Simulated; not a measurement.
# MgSc2S4 (Fd-3m): S_i (6-fold void), q = +1

Wanted: the geometry of S_i (6-fold void) at charge +1 in MgSc2S4 (Fd-3m), and the states that it brings. We take a cell of 56 host atoms with 1 S put in.

Program: an electronic-structure code. Level of theory: plane-wave PAW DFT, PBEsol and LDA; relaxation and single points of a defect supercell at fixed charge in a uniform background. Results are calculated unless marked as measured.

### Step 1. The structure

The cell holds 57 atoms: 8 Mg, 16 Sc and 33 S. Its edges and angles: a = 10.581 Å, b = 10.581 Å, c = 10.581 Å, α = 90.0°, β = 90.0°, γ = 90.0°. It derives from MgSc2S4 (space group Fd-3m). Nearest the centre at fractional (0.250, 0.250, 0.008): S57 at 0.00 Å, S49 at 2.30 Å, S29 at 2.30 Å, S25 at 2.30 Å, S53 at 2.30 Å, Sc21 at 2.34 Å, Sc17 at 2.34 Å, Mg5 at 2.56 Å. The cell carries charge +1.

Screening for the image-charge correction: ε∞ = 6.61, ε0 = 15.67, from a response run on this crystal (DFPT, PBEsol) at that run's own cell.

The cell's shortest repeat is 10.6 Å.

The total moment is held at 1 μB.

### Step 2. Relaxation, PBEsol

Each atom starts 0.05 Å or so off its site in a random direction: a symmetric start keeps its symmetry, and would miss off-centre moves and Jahn–Teller distortions. Forces are taken at one point at (¼, ¼, ¼). The cell holds 1 electron fewer than the neutral one, with a uniform background that keeps it neutral on the whole. The electron count is odd, so at least one spin is unpaired; this run locks the moment at 1 μB.

qp1_M1.relax/input.yaml reads:

```yaml
crystal:
  lattice:
    - [10.58071308, 0.0, 0.0]
    - [0.0, 10.58071308, 0.0]
    - [0.0, 0.0, 10.58071308]
  atoms:
    - { symbol: Mg, position: [0.0, 0.0, 0.0] }
    - { symbol: Mg, position: [0.0, 0.5, 0.5] }
    - { symbol: Mg, position: [0.5, 0.0, 0.5] }
    - { symbol: Mg, position: [0.5, 0.5, 0.0] }
    - { symbol: Mg, position: [0.25, 0.25, 0.25] }
    - { symbol: Mg, position: [0.25, 0.75, 0.75] }
    - { symbol: Mg, position: [0.75, 0.25, 0.75] }
    - { symbol: Mg, position: [0.75, 0.75, 0.25] }
    - { symbol: Sc, position: [0.125, 0.125, 0.625] }
    - { symbol: Sc, position: [0.125, 0.625, 0.125] }
    - { symbol: Sc, position: [0.625, 0.125, 0.125] }
    - { symbol: Sc, position: [0.625, 0.625, 0.625] }
    - { symbol: Sc, position: [0.375, 0.375, 0.625] }
    - { symbol: Sc, position: [0.375, 0.875, 0.125] }
    - { symbol: Sc, position: [0.875, 0.375, 0.125] }
    - { symbol: Sc, position: [0.875, 0.875, 0.625] }
    - { symbol: Sc, position: [0.375, 0.125, 0.875] }
    - { symbol: Sc, position: [0.375, 0.625, 0.375] }
    - { symbol: Sc, position: [0.875, 0.125, 0.375] }
    - { symbol: Sc, position: [0.875, 0.625, 0.875] }
    - { symbol: Sc, position: [0.125, 0.375, 0.875] }
    - { symbol: Sc, position: [0.125, 0.875, 0.375] }
    - { symbol: Sc, position: [0.625, 0.375, 0.375] }
    - { symbol: Sc, position: [0.625, 0.875, 0.875] }
    - { symbol: S, position: [0.38308278, 0.11691722, 0.11691722] }
    - { symbol: S, position: [0.38308278, 0.61691722, 0.61691722] }
    - { symbol: S, position: [0.88308278, 0.11691722, 0.61691722] }
    - { symbol: S, position: [0.88308278, 0.61691722, 0.11691722] }
    - { symbol: S, position: [0.36691722, 0.36691722, 0.86691722] }
    - { symbol: S, position: [0.36691722, 0.86691722, 0.36691722] }
    - { symbol: S, position: [0.86691722, 0.36691722, 0.36691722] }
    - { symbol: S, position: [0.86691722, 0.86691722, 0.86691722] }
    - { symbol: S, position: [0.36691722, 0.13308278, 0.63308278] }
    - { symbol: S, position: [0.36691722, 0.63308278, 0.13308278] }
    - { symbol: S, position: [0.86691722, 0.13308278, 0.13308278] }
    - { symbol: S, position: [0.86691722, 0.63308278, 0.63308278] }
    - { symbol: S, position: [0.11691722, 0.11691722, 0.38308278] }
    - { symbol: S, position: [0.11691722, 0.61691722, 0.88308278] }
    - { symbol: S, position: [0.61691722, 0.11691722, 0.88308278] }
    - { symbol: S, position: [0.61691722, 0.61691722, 0.38308278] }
    - { symbol: S, position: [0.38308278, 0.38308278, 0.38308278] }
    - { symbol: S, position: [0.38308278, 0.88308278, 0.88308278] }
    - { symbol: S, position: [0.88308278, 0.38308278, 0.88308278] }
    - { symbol: S, position: [0.88308278, 0.88308278, 0.38308278] }
    - { symbol: S, position: [0.13308278, 0.36691722, 0.63308278] }
    - { symbol: S, position: [0.13308278, 0.86691722, 0.13308278] }
    - { symbol: S, position: [0.63308278, 0.36691722, 0.13308278] }
    - { symbol: S, position: [0.63308278, 0.86691722, 0.63308278] }
    - { symbol: S, position: [0.13308278, 0.13308278, 0.86691722] }
    - { symbol: S, position: [0.13308278, 0.63308278, 0.36691722] }
    - { symbol: S, position: [0.63308278, 0.13308278, 0.36691722] }
    - { symbol: S, position: [0.63308278, 0.63308278, 0.86691722] }
    - { symbol: S, position: [0.11691722, 0.38308278, 0.11691722] }
    - { symbol: S, position: [0.11691722, 0.88308278, 0.61691722] }
    - { symbol: S, position: [0.61691722, 0.38308278, 0.61691722] }
    - { symbol: S, position: [0.61691722, 0.88308278, 0.11691722] }
  supercell: [1, 1, 1]
  defects: [{ interstitial: { symbol: S, position: [0.25, 0.25, 0.007651] } }]
total_charge: 1
basis:
  ecutwfc: 420
  xc_grid: 2
hamiltonian:
  xc: pbesol
kpoints:
  mp_grid: { grid: [1, 1, 1], shift: [0.25, 0.25, 0.25] }
magnetization:
  spin_polarized: true
  initial_magnetization: 1
  spin_locking: { lock_magnetization: hard }
scf:
  occupations: { method: fixed }
  max_iter: 100
output:
  forces: true
  charged_corrections: { epsilon: 6.61, static_epsilon: 15.67 }
relax:
  f_tol: 0.02
  max_steps: 80
  random_displacement: { amplitude: 0.05, seed: 3834 }
checkpoint:
  write: "../qp1_M1.relax.run"
  compress: false
  write_wavefunctions: true
  write_every: 100000
```

On the command line:

```sh
dft run input.yaml --threads 4 --pin off --max-ram 14131MiB --backend cpu --events-out ev --progress --plain --runs-dir out
```

Numbers of over 12 decimals in the logs are rounded to 6 here.

The program printed:

```text
[... repeated set-up lines and file paths are left out, and long positions are rounded to six places ...]
Engine: dft, aarch64-unknown-linux-gnu
Pseudopotentials: kind: paw
Pseudopotential: Mg, paw, valence charge 10, recommended cutoff 420 eV (normal), Mg.paw
Pseudopotential: Sc, paw, valence charge 11, recommended cutoff 420 eV (normal), Sc.paw
Pseudopotential: S, paw, valence charge 6, recommended cutoff 420 eV (normal), S.paw
Functional definition: PBEsol
  exchange = pbesol_x
  correlation = pbesol_c
Crystal: 57 atoms, lattice volume = 1184.527 Å³
Basis set: ecut = 420 eV, 23031 PW (Γ), exchange–correlation on 144×144×144 points (8 copies of the dense FFT grid, shifted against one another)
Bands: 284, of which v1, the nominal top of the filled ones, is band 227 counted from 1 (226 counted from 0)
Symmetry: 1 space group operations
k-points: 1
Non-local potential: Mg, projectors of the file, l = 0: 3, l = 1: 2, l = 2: 1
Non-local potential: Sc, projectors of the file, l = 0: 3, l = 1: 2, l = 2: 3, l = 3: 1
Non-local potential: S, projectors of the file, l = 0: 2, l = 1: 2, l = 2: 2
PAW form: soft (Blöchl's): semilocal exchange-correlation on the pseudo side does not see the compensation charge
PAW frozen core: Mg, regenerated for the run's functional, and the local potential with it (the file was generated under x = pbe(κ = 0.804, μ = 0.219515), c = pbe(β = 0.066725))
PAW frozen core: Sc, regenerated for the run's functional, and the local potential with it (the file was generated under x = pbe(κ = 0.804, μ = 0.219515), c = pbe(β = 0.066725))
PAW frozen core: S, regenerated for the run's functional, and the local potential with it (the file was generated under x = pbe(κ = 0.804, μ = 0.219515), c = pbe(β = 0.066725))
PAW one-centre angular grid: Mg, 110 points (default); XC on 64 Gauss nodes
PAW one-centre angular grid: Sc, 590 points (default); XC on 64 Gauss nodes
PAW one-centre angular grid: S, 110 points (default); XC on 64 Gauss nodes
Initial density: superposition of atomic densities (chi_scale 0.1, normalization cell, long waves kept (reshape's long-wave potential 0.14 eV rms))
Starting moments: Σ|m| = 1 μB on 57 of 57 sites
Initial wavefunctions: pseudopotential atomic-orbital guess
Functional: x = pbesol(κ = 0.804, μ = 0.123457), c = pbesol(β = 0.046)
SCF iter   1: F=—  HF=-78396.060673 eV  |F-HF|=—  |Δ(HF+E_count)|=         —  Δρ=2.36e-2 (↑2.31e-2 ↓2.36e-2)  dr2=7.05e1  dr2_m=3.28e-2  M=1.000 μB ∫|m|=1.008 μB  β_m=0.30  ethr=3.10e-3  ⟨swp⟩=3.0  Hψ=1720  notcnv=0  defer=108
preconditioner: auto → Resta (q_TF=auto, 2.324 Å⁻¹)  ε∞=7.1  [insulator: Δε(μ)=0.250 eV  Ē_g=7.034 eV  n_scr=250 (ndim 8)  ℏωp=17.4 eV  f_vac=0.000  ε∞_Penn≈7.1]
spin=Collinear: Resta preconditioning applied to the charge; magnetization (m = ρ↑ − ρ↓) channel mixes plain (no charge-response kernel on spin).
SCF iter   2: F=—  HF=-78387.176587 eV  |F-HF|=—  |Δ(HF+E_count)|=    8.88e0  Δρ=1.42e-2 (↑1.35e-2 ↓1.42e-2)  dr2=2.15e1  dr2_m=3.65e-2  M=1.000 μB ∫|m|=1.016 μB  β_m=0.46  ethr=3.10e-3  ⟨swp⟩=5.0  Hψ=912  notcnv=0  defer=100
SCF iter   3: F=—  HF=-78383.314574 eV  |F-HF|=—  |Δ(HF+E_count)|=    3.86e0  Δρ=5.83e-3 (↑5.54e-3 ↓5.83e-3)  dr2=2.87e0  dr2_m=1.58e-2  M=1.000 μB ∫|m|=1.034 μB  β_m=0.58  ethr=3.10e-3  ⟨swp⟩=4.0  Hψ=817  notcnv=0  defer=109
SCF iter   4: F=—  HF=-78382.936364 eV  |F-HF|=—  |Δ(HF+E_count)|=   3.78e-1  Δρ=2.19e-3 (↑1.84e-3 ↓2.19e-3)  dr2=2.48e-1  dr2_m=4.40e-3  M=1.000 μB ∫|m|=1.062 μB  β_m=0.71  ethr=6.35e-4  ⟨swp⟩=3.0  Hψ=876  notcnv=0  defer=111
SCF iter   5: F=—  HF=-78382.960850 eV  |F-HF|=—  |Δ(HF+E_count)|=   2.45e-2  Δρ=7.78e-4 (↑7.78e-4 ↓7.61e-4)  dr2=5.05e-2  dr2_m=1.40e-4  M=1.000 μB ∫|m|=1.073 μB  β_m=0.72  ethr=5.49e-5  ⟨swp⟩=3.0  Hψ=886  notcnv=0  defer=111
SCF iter   6: F=—  HF=-78382.972111 eV  |F-HF|=—  |Δ(HF+E_count)|=   1.13e-2  Δρ=3.22e-4 (↑3.22e-4 ↓3.19e-4)  dr2=7.56e-3  dr2_m=1.94e-5  M=1.000 μB ∫|m|=1.078 μB  β_m=0.82  ethr=1.11e-5  ⟨swp⟩=3.5  Hψ=895  notcnv=0  defer=111
SCF iter   7: F=—  HF=-78382.979338 eV  |F-HF|=—  |Δ(HF+E_count)|=   7.23e-3  Δρ=1.57e-4 (↑1.57e-4 ↓1.56e-4)  dr2=2.06e-3  dr2_m=5.72e-6  M=1.000 μB ∫|m|=1.078 μB  β_m=0.83  ethr=1.67e-6  ⟨swp⟩=2.0  Hψ=876  notcnv=0  defer=111
SCF iter   8: F=—  HF=-78382.980342 eV  |F-HF|=—  |Δ(HF+E_count)|=   1.00e-3  Δρ=7.34e-5 (↑7.34e-5 ↓7.09e-5)  dr2=4.78e-4  dr2_m=9.26e-7  M=1.000 μB ∫|m|=1.077 μB  β_m=0.78  ethr=4.54e-7  ⟨swp⟩=2.0  Hψ=739  notcnv=0  defer=111
SCF iter   9: F=—  HF=-78382.980441 eV  |F-HF|=—  |Δ(HF+E_count)|=   9.87e-5  Δρ=2.68e-5 (↑2.63e-5 ↓2.68e-5)  dr2=5.36e-5  dr2_m=1.78e-7  M=1.000 μB ∫|m|=1.077 μB  β_m=0.82  ethr=1.06e-7  ⟨swp⟩=2.0  Hψ=729  notcnv=0  defer=111
SCF iter  10: F=—  HF=-78382.980471 eV  |F-HF|=—  |Δ(HF+E_count)|=   3.02e-5  Δρ=1.08e-5 (↑8.54e-6 ↓1.08e-5)  dr2=6.91e-6  dr2_m=9.84e-8  M=1.000 μB ∫|m|=1.077 μB  β_m=0.82  ethr=2.21e-9  ⟨swp⟩=4.0  Hψ=1653  notcnv=0
SCF iter  11: F=-78382.980475 eV  HF=-78382.980475 eV  |F-HF|=2.14e-9  |Δ(HF+E_count)|=   3.70e-6  Δρ=3.44e-6 (↑3.42e-6 ↓3.44e-6)  dr2=9.78e-7  dr2_m=4.12e-9  M=1.000 μB ∫|m|=1.077 μB  ethr=1.52e-9  ⟨swp⟩=4.0  Hψ=1299  notcnv=0
SCF 1 converged in 11 iterations: F = -78382.980475 eV  dr2 = 9.78e-7
  greatest PAW one-centre occupation: 1.000 electrons in one spin orbital (limit 2), on the Mg atom at site 7 (counted from 0), in its partial waves of l = 0
relax step   1: F+E_penalty+E_count = -78382.98047498 eV  Δ(F+E_penalty+E_count) = +0.000e0 eV  max|allowed force component| = 2.449e0 eV/Å  Δτ_max = 0.0000 Å  (11 SCF iters, dr2 threshold 1.00e-5 eV, accepted)
[... the SCF cycles and remarks between the steps are left out from here to the last step ...]
relax step   2: F+E_penalty+E_count = -78384.76865308 eV  Δ(F+E_penalty+E_count) = -1.788e0 eV  max|allowed force component| = 1.441e0 eV/Å  Δτ_max = 0.1718 Å  (8 SCF iters, dr2 threshold 1.00e-4 eV, accepted)
relax step   3: F+E_penalty+E_count = -78385.48848030 eV  Δ(F+E_penalty+E_count) = -7.198e-1 eV  max|allowed force component| = 1.480e0 eV/Å  Δτ_max = 0.2000 Å  (6 SCF iters, dr2 threshold 1.00e-4 eV, accepted)
relax step   4: F+E_penalty+E_count = -78385.91999839 eV  Δ(F+E_penalty+E_count) = -4.315e-1 eV  max|allowed force component| = 9.550e-1 eV/Å  Δτ_max = 0.1958 Å  (6 SCF iters, dr2 threshold 1.00e-4 eV, accepted)
relax step   5: F+E_penalty+E_count = -78386.26194786 eV  Δ(F+E_penalty+E_count) = -3.419e-1 eV  max|allowed force component| = 6.670e-1 eV/Å  Δτ_max = 0.1950 Å  (6 SCF iters, dr2 threshold 1.00e-4 eV, accepted)
relax step   6: F+E_penalty+E_count = -78386.61500035 eV  Δ(F+E_penalty+E_count) = -3.531e-1 eV  max|allowed force component| = 6.234e-1 eV/Å  Δτ_max = 0.1951 Å  (6 SCF iters, dr2 threshold 1.00e-4 eV, accepted)
relax step   7: F+E_penalty+E_count = -78386.91540825 eV  Δ(F+E_penalty+E_count) = -3.004e-1 eV  max|allowed force component| = 3.608e-1 eV/Å  Δτ_max = 0.2000 Å  (5 SCF iters, dr2 threshold 1.00e-4 eV, accepted)
relax step   8: F+E_penalty+E_count = -78387.12967358 eV  Δ(F+E_penalty+E_count) = -2.143e-1 eV  max|allowed force component| = 3.820e-1 eV/Å  Δτ_max = 0.1924 Å  (6 SCF iters, dr2 threshold 4.36e-5 eV, accepted)
relax step   9: F+E_penalty+E_count = -78387.24800652 eV  Δ(F+E_penalty+E_count) = -1.183e-1 eV  max|allowed force component| = 2.360e-1 eV/Å  Δτ_max = 0.2000 Å  (6 SCF iters, dr2 threshold 4.89e-5 eV, accepted)
relax step  10: F+E_penalty+E_count = -78387.28650350 eV  Δ(F+E_penalty+E_count) = -3.850e-2 eV  max|allowed force component| = 5.153e-2 eV/Å  Δτ_max = 0.2000 Å  (6 SCF iters, dr2 threshold 2.13e-5 eV, accepted)
relax step  11: F+E_penalty+E_count = -78387.28833207 eV  Δ(F+E_penalty+E_count) = -1.829e-3 eV  max|allowed force component| = 1.167e-1 eV/Å  Δτ_max = 0.0394 Å  (7 SCF iters, accepted)
relax step  12: F+E_penalty+E_count = -78387.29047220 eV  Δ(F+E_penalty+E_count) = -2.140e-3 eV  max|allowed force component| = 3.237e-2 eV/Å  Δτ_max = 0.0243 Å  (6 SCF iters, dr2 threshold 8.51e-7 eV, accepted)
SCF iter   1: F=—  HF=-78387.290491 eV  |F-HF|=—  |Δ(HF+E_count)|=         —  Δρ=1.26e-4 (↑1.22e-4 ↓1.26e-4)  dr2=5.92e-4  dr2_m=3.33e-6  M=1.000 μB ∫|m|=1.083 μB  β_m=0.30  ethr=2.18e-6  ⟨swp⟩=5.0  Hψ=1042  notcnv=0  defer=111
SCF iter   2: F=—  HF=-78387.290459 eV  |F-HF|=—  |Δ(HF+E_count)|=   3.12e-5  Δρ=8.87e-5 (↑8.61e-5 ↓8.87e-5)  dr2=2.49e-4  dr2_m=1.72e-6  M=1.000 μB ∫|m|=1.083 μB  β_m=0.59  ethr=1.31e-7  ⟨swp⟩=1.0  Hψ=606  notcnv=0  defer=111
SCF iter   3: F=—  HF=-78387.290430 eV  |F-HF|=—  |Δ(HF+E_count)|=   2.93e-5  Δρ=1.60e-5 (↑1.58e-5 ↓1.60e-5)  dr2=8.64e-6  dr2_m=9.58e-8  M=1.000 μB ∫|m|=1.083 μB  β_m=0.68  ethr=5.50e-8  ⟨swp⟩=2.0  Hψ=869  notcnv=0  defer=102
SCF iter   4: F=—  HF=-78387.291341 eV  |F-HF|=—  |Δ(HF+E_count)|=   9.11e-4  Δρ=3.80e-6 (↑3.73e-6 ↓3.80e-6)  dr2=8.96e-7  dr2_m=5.89e-9  M=1.000 μB ∫|m|=1.083 μB  β_m=0.77  ethr=1.91e-9  ⟨swp⟩=2.0  Hψ=871  notcnv=0  defer=102
SCF iter   5: F=—  HF=-78387.291341 eV  |F-HF|=—  |Δ(HF+E_count)|=   1.22e-7  Δρ=1.17e-6 (↑1.15e-6 ↓1.17e-6)  dr2=1.02e-7  dr2_m=1.21e-10  M=1.000 μB ∫|m|=1.083 μB  β_m=0.86  ethr=1.98e-10  ⟨swp⟩=2.0  Hψ=823  notcnv=0  defer=102
SCF iter   6: F=-78387.291341 eV  HF=-78387.291341 eV  |F-HF|=3.23e-9  |Δ(HF+E_count)|=   1.92e-8  Δρ=4.28e-7 (↑4.28e-7 ↓4.24e-7)  dr2=1.49e-8  dr2_m=2.11e-11  M=1.000 μB ∫|m|=1.083 μB  ethr=2.21e-11  ⟨swp⟩=3.0  Hψ=1482  notcnv=0
SCF 13 converged in 6 iterations: F = -78387.291341 eV  dr2 = 1.49e-8
relax step  13: F+E_penalty+E_count = -78387.29134108 eV  Δ(F+E_penalty+E_count) = -8.689e-4 eV  max|allowed force component| = 4.341e-3 eV/Å  Δτ_max = 0.0076 Å  (6 SCF iters, accepted)
NSCF: frozen V_eff on 1 k-points
the band table was solved once a step of the walk had ended and its energy, with any forces and stress, was formed, with the checks that follow a solve (2409 applications of the Hamiltonian). They found nothing against the state; [...]
SCF converged after 6 iterations
Stability checked in part: among states of this total moment the steps that led to this state did not find it unstable. No probe was made; neither looks for a lower state of another moment (fixed_total_moment; see scf.lower_state_search)
Magnetization: 1.0000 μB (227.0000 up, 226.0000 down)
Absolute magnetization: 1.0845 μB (∫|ρ↑−ρ↓|, with the PAW one-centre terms)
Spin contamination: 0.0017 ħ² per cell (⟨S²⟩ above its minimum at these occupations)
Per-site moments (μB) at R_I (Å): [(0.000587051, 1.001426), (-6.554094624145216e-5, 1.005517), (0.000586875, 1.001460), [... 54 left out ...]
Free energy (F): -78387.291341 eV
Harris-Foulkes:  -78387.291341 eV  (|F-HF|=3.23e-9)
Internal energy: -78387.291341 eV  (E = F + TS)
E sigma→0 (E₀):  -78387.291341 eV
Fermi energy:    6.063125 (↑ 6.063125, ↓ 5.992007) eV
--- Per-component energies (eV) ---
  E_band       = -5748.554583
  E_kinetic    = 8344.151576
  E_local      = -33293.184244  (includes V_loc(G=0)·N_el)
  E_nonlocal   = 3003.375818
  E_hartree    = 11842.944215
  E_xc         = -5087.824723
  E_vxc        = -5280.924509  (∫ρ·V_xc dr)
  E_paw        = -36424.746158  (= ΣΔE_a)
  E_vpaw       = -2207.856422  (= ΣTr[D̂ρ^β])
  E_aug_tail   = 0.000194  (compensation charges beyond the density's cutoff)
  E_ewald      = -26776.587645
  E_core_change = 4.579626  (= ΣΔE_core)
  E_smearing   = -0.000000  (= −TS)
  E_closure    = -0.000000  (closes the sum)
  E_deformation_potential = 13.696681  (in the stress; not in F)
  Σ components = -78387.291341   (vs F -78387.291341, Δ=0.00e0)
--- Forces (eV/Å), atoms counted from 1 ---
  atom   1  Mg     0.00055801     0.00043971     0.00026112
  atom   2  Mg     0.00097876    -0.00324902     0.00116702
  [... 1 atom left out ...]
  atom   4  Mg    -0.00208203     0.00285241    -0.00125381
  atom   5  Mg     0.00089636    -0.00126842    -0.00111965
  [... 11 atoms left out ...]
  atom  17  Sc     0.00076952     0.00314088     0.00057103
  [... 3 atoms left out ...]
  atom  21  Sc    -0.00162312     0.00030005    -0.00038481
  [... 3 atoms left out ...]
  atom  25  S     -0.00042283    -0.00030816     0.00118664
  [... 3 atoms left out ...]
  atom  29  S     -0.00239307     0.00034393    -0.00081015
  [... 19 atoms left out ...]
  atom  49  S     -0.00174470    -0.00008893    -0.00026425
  [... 3 atoms left out ...]
  atom  53  S     -0.00053090    -0.00208663     0.00046905
  [... 3 atoms left out ...]
  atom  57  S      0.00102829     0.00023496    -0.00244343
  max |Σ_I F_I| component: 6.07e-5 eV/Å
--- Charged-cell corrections in eV (Makov–Payne, q = +1.000 e, ε = 15.670) ---
  F (periodic)     = -78387.291341  (uncorrected; the corrections below are reported, never added to it)
  E_corr1          = +0.123209  (monopole, q²α_M/2εL)
  F Makov-Payne    = -78387.168132  (F + E_corr1; no measured alignment; for a localised charge, not one spread in a band: unchecked)
  no potential alignment in this run, which stands beside a crystal: run the host's input off dft write-host-input, and read the two finished runs by dft place-levels (neither reads a slab, a wire or a sheet, whose cell leaves a vacuum)
--- Band table (eV) ---
  k-point 0 ↑: bands = ["-68.3966", "-68.2710", "-68.2581", "-68.2580", [... 276 left out ...] "10.2821", "10.3099", "10.3290", "10.3609"]
  k-point 0 ↓: bands = ["-68.3970", "-68.2711", "-68.2582", "-68.2581", [... 276 left out ...] "10.2918", "10.3152", "10.3330", "10.3689"]
--- Relaxed structure (13 steps of the walk, 13 accepted, 0 SCFs on fresh bases) ---
  F+E_penalty+E_count = -78387.29134108 eV   max|allowed force component| = 4.341e-3 eV/Å
  atoms:
    - { symbol: Mg, position: [-0.003563, -0.002450, 0.002843] }
    - { symbol: Mg, position: [0.000379, 0.497511, 0.504673] }
    [... 1 atom left out ...]
    - { symbol: Mg, position: [0.514484, 0.514226, 0.018746] }
    - { symbol: Mg, position: [0.244970, 0.245177, 0.249112] }
    [... 11 atoms left out ...]
    - { symbol: Sc, position: [0.371906, 0.120226, 0.876212] }
    [... 3 atoms left out ...]
    - { symbol: Sc, position: [0.099188, 0.369236, 0.877550] }
    [... 3 atoms left out ...]
    - { symbol: S, position: [0.381890, 0.112568, 0.119448] }
    [... 3 atoms left out ...]
    - { symbol: S, position: [0.464195, 0.362107, 0.830041] }
    [... 19 atoms left out ...]
    - { symbol: S, position: [0.129958, 0.129821, 0.868295] }
    [... 3 atoms left out ...]
    - { symbol: S, position: [0.106534, 0.380821, 0.123679] }
    [... 3 atoms left out ...]
    - { symbol: S, position: [0.325693, 0.362123, -0.031487] }
```

It took 4.9 min on 4 threads of Arm Neoverse V2, shared host; peak memory 3.5 GiB.

Step by step:

```csv
step,energy less that of the first step (eV),largest force component (eV/Å)
1,0.0000,2.4492
2,-1.7882,1.4411
3,-2.5080,1.4805
4,-2.9395,0.9550
5,-3.2815,0.6670
6,-3.6345,0.6234
7,-3.9349,0.3608
8,-4.1492,0.3820
9,-4.2675,0.2360
10,-4.3060,0.0515
11,-4.3079,0.1167
12,-4.3100,0.0324
13,-4.3109,0.0043
```

The atoms that moved most (Å, from the sites as typed, ahead of the random displacement):

```csv
atom,dx,dy,dz,length
S57,0.801,1.187,-0.412,1.490
S29,1.029,-0.051,-0.388,1.101
Mg4,0.153,0.151,0.200,0.294
Sc21,-0.273,-0.061,0.029,0.282
Sc13,-0.018,-0.061,-0.226,0.235
S43,-0.175,0.007,0.047,0.182
S53,-0.110,-0.024,0.073,0.135
S41,-0.001,0.007,-0.127,0.128
```

The largest force component ends at 0.0043 eV/Å, within the tolerance of 0.02 eV/Å. The energy fell by 4.31 eV, counted from the randomly displaced start.

Neighbours of S57 at the end:

```csv
atom,distance (Å)
S29,2.072
Sc21,2.584
Mg4,2.620
Sc17,2.783
S53,2.848
S25,3.143
Mg5,3.328
S49,3.384
S34,3.394
```

Among the atoms that came to bonding distance: S29–S57 2.07 Å (from 2.30).

(Part 1 of 3 ends here.)

[Logs are printed without paths, hosts, clocks, repeated set-up lines and the standing remarks that a program may print on its own settings, such as how far it seeks lower states.]

[Hosts, paths, dates, database ids (printed as entryN), source tags and the programs' standing remarks are cut or masked in the printed files.]

[A defect's name tells the site on which it was built; relaxed atoms can leave that site.]

[For some hosts the program warned that the k-mesh of the response run may be too coarse for force constants and the static dielectric constant; such warnings are not shown here.]
